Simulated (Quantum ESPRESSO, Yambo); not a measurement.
# A GW chain in Yambo: FeS2 (Marcasite), part 2 of 3

Wanted: ground state, empty states, screening and self-energy for FeS2 (Marcasite).

Quantum ESPRESSO 7.5 and Yambo 5.3.0; PBE and many-body steps on it, plane waves. Known limits of the many-body steps: not at the basis limit; no spin polarisation; d states lean on the start; coarse k mesh.

So far. Step 2 (Ground state): The gap is indirect, with the least direct gap 0.29 eV higher. Step 3 (Bands along the symmetry lines): The gap is 0.787 eV, −0.050 eV from the run before at this level.

The database entry behind the starting cell differs from later determinations by our own check (an axis about 0.6 % short against later determinations), so it need not match the best structure at ambient conditions.

## 4. Empty states on the mesh, 4×2×4 mesh, 146 bands

Level of this step: DFT, PBE, plane waves, norm-conserving pseudopotentials (Quantum ESPRESSO).

The sums over transitions need many empty states on a uniform mesh; this step solves for them.

pw.in

```
&control
  calculation = 'nscf'
  prefix = 'x'
  outdir = 'o'
  pseudo_dir = 'pseudo'
/
&system
  ibrav = 0
  nat = 6
  ntyp = 2
  ecutwfc = 82.0
  nbnd = 146
  force_symmorphic = .true.
/
&electrons
  conv_thr = 1e-9
  electron_maxstep = 80
  diago_full_acc = .true.
  diago_thr_init = 5e-6
/
ATOMIC_SPECIES
  Fe 55.845 Fe.upf
  S 32.06 S.upf
CELL_PARAMETERS angstrom
  4.4400000000 0.0000000000 0.0000000000
  0.0000000000 5.3900000000 0.0000000000
  0.0000000000 0.0000000000 3.3700000000
ATOMIC_POSITIONS crystal
  Fe 0.0000000000 0.0000000000 0.0000000000
  Fe 0.5000000000 0.5000000000 0.5000000000
  S 0.2030000000 0.3750000000 0.0000000000
  S 0.2970000000 0.8750000000 0.5000000000
  S 0.7970000000 0.6250000000 0.0000000000
  S 0.7030000000 0.1250000000 0.5000000000
K_POINTS automatic
  4 2 4 0 0 0
```

Started as:

```sh
> OMP_NUM_THREADS=1 mpirun -n 4 pw.x -nk 4 -in pw.in > pw.out
```

Log:

```text
[banner, memory and clock lines left out]
Program PWSCF v.7.5 starts

     Atomic positions and unit cell read from directory:
     o/x.save/

     Message from routine setup:
     using ibrav=0 with symmetry is DISCOURAGED, use correct ibrav instead

     G-vector sticks info

     bravais-lattice index     =            0
     lattice parameter (alat)  =       8.3904  a.u.
     unit-cell volume          =     544.2497 (a.u.)^3
     number of atoms/cell      =            6
     number of atomic types    =            2
     number of electrons       =        56.00
     number of Kohn-Sham states=          146
     kinetic-energy cutoff     =      82.0000  Ry
     charge density cutoff     =     328.0000  Ry
     Exchange-correlation= PBE
                           (   1   4   3   4   0   0   0)

     celldm(1)=   8.390384  celldm(2)=   0.000000  celldm(3)=   0.000000
     celldm(4)=   0.000000  celldm(5)=   0.000000  celldm(6)=   0.000000

     crystal axes: (cart. coord. in units of alat)
               a(1) = (   1.000000   0.000000   0.000000 )
               a(2) = (   0.000000   1.213964   0.000000 )
               a(3) = (   0.000000   0.000000   0.759009 )

     reciprocal axes: (cart. coord. in units 2 pi/alat)
               b(1) = (  1.000000  0.000000  0.000000 )
               b(2) = (  0.000000  0.823748  0.000000 )
               b(3) = (  0.000000  0.000000  1.317507 )
     Pseudo is Norm-conserving + core correction, Zval = 16.0
     Generated using ONCVPSP code by D. R. Hamann
     Using radial grid of 1426 points,  6 beta functions with:
     Pseudo is Norm-conserving + core correction, Zval =  6.0
     Generated using ONCVPSP code by D. R. Hamann
     Using radial grid of 1146 points,  6 beta functions with:
     Fe               16.00    55.84500     Fe( 1.00)
     S                 6.00    32.06000     S ( 1.00)

      4 Sym. Ops., with inversion, found

   Cartesian axes

     site n.     atom                  positions (alat units)
         1        Fe     tau(   1) = (   0.0000000   0.0000000   0.0000000  )
         2        Fe     tau(   2) = (   0.5000000   0.6069820   0.3795045  )
         3        S      tau(   3) = (   0.2030000   0.4552365   0.0000000  )
         4        S      tau(   4) = (   0.2970000   1.0622185   0.3795045  )
         5        S      tau(   5) = (   0.7970000   0.7587275   0.0000000  )
         6        S      tau(   6) = (   0.7030000   0.1517455   0.3795045  )

     number of k points=    18
                       cart. coord. in units 2pi/alat
        k(    1) = (   0.0000000   0.0000000   0.0000000), wk =   0.0625000
        k(    2) = (   0.0000000   0.0000000   0.3293769), wk =   0.1250000
        k(    3) = (   0.0000000   0.0000000  -0.6587537), wk =   0.0625000
[...]
[... 6 further rows ...]
        k(   17) = (  -0.5000000  -0.4118738   0.3293769), wk =   0.1250000
        k(   18) = (  -0.5000000  -0.4118738  -0.6587537), wk =   0.0625000

     Dense  grid:    54623 G-vectors     FFT dimensions: (  50,  60,  40)

     The potential is recalculated from file :
     o/x.save/charge-density

     Starting wfcs are   36 randomized atomic wfcs +  110 random wfcs

     Band Structure Calculation

     End of band structure calculation

          k = 0.0000 0.0000 0.0000 (  6807 PWs)   bands (ev):

   -73.9049 -73.9046 -40.0984 -40.0975 -39.9713 -39.9712 -39.9165 -39.9156
    -4.1002  -1.6923   0.1407   0.8723   5.0422   6.5173   7.1523   7.7332
     8.5072   8.6394   8.9661   9.1154   9.2920  11.2935  11.3015  11.5892
[...]
[... 7 further rows ...]
[...]
74.2309  74.3491

          k = 0.0000 0.0000 0.3294 (  6814 PWs)   bands (ev):

[...]
[... 7 further rows ...]
[...]
74.6535  74.6714

          k = 0.0000 0.0000-0.6588 (  6846 PWs)   bands (ev):

[...]
41.4231  41.4231  42.2441  42.2441  42.8746  42.8746  44.1644  44.1644
     [... 7 further rows ...]
    71.8204  71.8204  72.3796  72.3796  72.6339  72.6339  72.7729  72.7729
    73.6293  73.6293

          k = 0.0000-0.4119 0.0000 (  6806 PWs)   bands (ev):

     [... further k-points ...]

     highest occupied, lowest unoccupied level (ev):    12.7389   13.5674

     XML data file, pseudopotentials, collected wavefunctions
```

The job ended after 44 s (4 MPI ranks of Arm Neoverse V1, shared host; peak memory 0.58 GiB).

This step gave:

- gap: 0.8285 eV
- k of the valence top: 0.25, 0, 0.25
- k of the conduction bottom: 0, -0.5, -0.5
- least direct gap: 1.171 eV
- k points computed: 18
- lowest point of the top converged band, above the valence top: 59.7643 eV

On this mesh the gap is 0.829 eV.

## 5. Conversion and set-up

This step: Yambo 5.3.0; conversion and set-up on PBE, plane waves, norm-conserving pseudopotentials.

The states are converted to the many-body program's format and the q mesh is built.

Started as:

```sh
> (cd o/x.save; p2y > p2y.log; mv SAVE ../..); yambo > setup.log
```

Log:

```text
 Yambo, version 5.3.0

 [02] CORE Variables Setup
 =========================

  [02.01] Unit cells
  ==================

  Cell kind             :  Unknown
  Atoms in the cell     :  Fe  S
  number of Fe atoms    :  2
  number of S  atoms    :   4

  List of atomic masses
  Mass of Fe    :  55.84500
  Mass of S     :  32.06000

  List of atomic coordinates    : [cc]
  Fe1       :  0.000000  0.000000  0.000000  order 1
  Fe2       :  4.195192  5.092812  3.184189  order 2
  S1       :  1.703248  3.819609  0.000000  order 3
  S2       :  2.491944  8.912421  3.184189  order 4
  S3       :  6.687136  6.366015  0.000000  order 5
  S4       :  5.898440  1.273203  3.184189  order 6

  Alat factors          :   8.39038  10.18562   6.36838 [a.u.]
  Direct lattice volume :  544.2497 [a.u.]
  Direct lattice vectors:  A[ 1 ]  A[ 2 ]  A[ 3 ]
   A[ 1 ]:  1.000000  0.000000  0.000000  [iru]
   8.390384  0.000000  0.000000  [cc]
   A[ 2 ]:  0.000000  1.000000  0.000000  [iru]
    0.00000  10.18562   0.00000  [cc]
   A[ 3 ]:  0.000000  0.000000  1.000000  [iru]
   0.000000  0.000000  6.368377  [cc]

  Recip. lattice volume :  0.455765 [a.u.]
  Recip. lattice vectors:  B[ 1 ]  B[ 2 ]  B[ 3 ]
   B[ 1 ]:  1.000000  0.000000  0.000000  [iku]
   0.748856  0.000000  0.000000  [cc]
   B[ 2 ]:  0.000000  1.000000  0.000000  [iku]
   0.000000  0.616868  0.000000  [cc]
   B[ 3 ]:  0.000000  0.000000  1.000000  [iku]
   0.000000  0.000000  0.986623  [cc]

  [02.02] Symmetries
  ==================

  Inversion symmetry    : yes
  Spatial inversion     : yes
  Inversion index       :  3
  K-space Time-reversal : no
  Magnetic symmetries   : no
  Group table correct   : yes
  Symmetries units      :  [cc]

   [S 1]:  1.000000  0.000000  0.000000  0.000000  1.000000  0.000000  0.000000  0.000000  1.000000
   [S 2]: -1.000000  0.000000  0.000000  0.000000 -1.000000  0.000000  0.000000  0.000000  1.000000
   [S 3]: -1.000000  0.000000  0.000000  0.000000 -1.000000  0.000000  0.000000  0.000000 -1.000000
   [S 4]:  1.000000  0.000000  0.000000  0.000000  1.000000  0.000000  0.000000  0.000000 -1.000000

  [02.03] Reciprocal space
  ========================

  nG shells         :   7473
  nG charge         :   54623
  nG WFs            :   8413
  nC WFs            :   6852
  G-vecs. in first 80 shells:  [ Number ]
    1   3   5   9  11  15  17  21  29
    33   35   39   43   51   55   57   65   69
    71   75   79   83   87   95  103  111  113
[...]
365   373   377   385   389   397   405   409
  ...
  Shell energy in first 80 shells:  [ mHa ]
[...]
4676.54      4722.61      4756.58      4780.79      4851.06      4972.99      4991.06      5036.97      5141.46
    5163.25      5231.43      5243.29      5247.33      5271.45      5421.85      5501.98      5523.68      5567.74
[...]
K [14]         [rlu]: -0.500000  0.000000  0.250000
         WF components:   6842
  [... 3 further k-points ...]
  K [18]         [rlu]: -0.500000 -0.500000 -0.500000
         WF components:   6824

  [02.05] Energies & Occupations
  ==============================

  [X] === General ===
  [X] Electronic Temperature                        :  0.000000  0.000000 [eV K]
  [X] Bosonic    Temperature                        :  0.000000  0.000000 [eV K]
  [X] Finite Temperature mode                       : no
  [X] El. density                                   :  0.69436E+24 [cm-3]
  [X] Fermi Level                                   :  12.73885 [eV]

  [X] === Gaps and Widths ===
  [X] Conduction Band Min                           :  0.828547 [eV]
  [X] Valence Band Max                              :  0.000000 [eV]
  [X] Filled Bands                                  :  28
  [X] Empty Bands                                   :   29  146
  [X] Direct Gap                                    :  1.171307 [eV]
  [X] Direct Gap localized at k                     :   6
  [X] Indirect Gap                                  :  0.828547 [eV]
  [X] Indirect Gap between kpts                     :   8   6
  [X] Last valence band width                       :  0.925234 [eV]
  [X] 1st conduction band width                     :  0.947486 [eV]

  E @ K [ 1]:  [eV]
  -86.64370 -86.64347 -52.83722 -52.83633 -52.71018 -52.71003 -52.65535 -52.65448
[...]
occ @ K [ 1]
[...]
E @ K [ 2]:  [eV]
[...]
occ @ K [ 2]
[...]
E @ K [ 3]:  [eV]
[...]
occ @ K [ 3]
[...]
E @ K [ 8]:  [eV]
[...]
occ @ K [ 8]
[...]
E @ K [ 9]:  [eV]
[...]
occ @ K [ 9]
[...]
E @ K [10]:  [eV]
[...]
occ @ K [10]
[...]
E @ K [11]:  [eV]
[...]
occ @ K [11]
[...]
E @ K [12]:  [eV]
[...]
occ @ K [12]
[...]
E @ K [13]:  [eV]
[...]
occ @ K [13]
[...]
E @ K [14]:  [eV]
[...]
occ @ K [14]
[...]
[... 3 further k-points ...]
  E @ K [18]:  [eV]
[...]
occ @ K [18]
[...]
0.000000  0.000000  0.000000  0.000000  0.000000  0.000000  0.000000  0.000000
   0.000000  0.000000  0.000000  0.000000  0.000000  0.000000  0.000000  0.000000

 [03] Transferred momenta grid and indexing
 ==========================================

 IBZ Q-points                                      :  18
 BZ  Q-points                                      :   32

 K/Q-points units:
 rlu = crystal or reduced units; cc = cartesian coordinates; iku = interal k-units

 Q [ 1]         [rlu]:  0.000000  0.000000  0.000000
 Q [ 2]         [rlu]:  0.000000  0.000000  0.250000
 Q [ 3]         [rlu]:  0.000000  0.000000 -0.500000
[...]
Q [ 8]         [rlu]:  0.250000  0.000000  0.250000
 Q [ 9]         [rlu]:  0.250000  0.000000 -0.500000
 Q [10]         [rlu]:  0.250000 -0.500000  0.000000
     [... 6 further rows ...]
 Q [17]         [rlu]: -0.500000 -0.500000  0.250000
 Q [18]         [rlu]: -0.500000 -0.500000 -0.500000

  [03.01] X indexes
  =================

   [03.01.01] Sigma indexes
   ========================

 [06] Game Over & Game summary
```

Hardware: 1 MPI rank.

(Continued in part 3 of 3.)

[Paths, hosts, dates, memory and timing lines, banners, echoed tables and standing remarks are left out of the program output.]

[Logs are printed without paths, hosts, clocks, repeated set-up lines and the standing remarks that a program may print on its own settings, such as how far it seeks lower states.]

[Runs of the session that timed out or met a known fault of the program may be left out.]

[Hosts, paths, dates, database ids (printed as entryN), source tags and the programs' standing remarks are cut or masked in the printed files.]
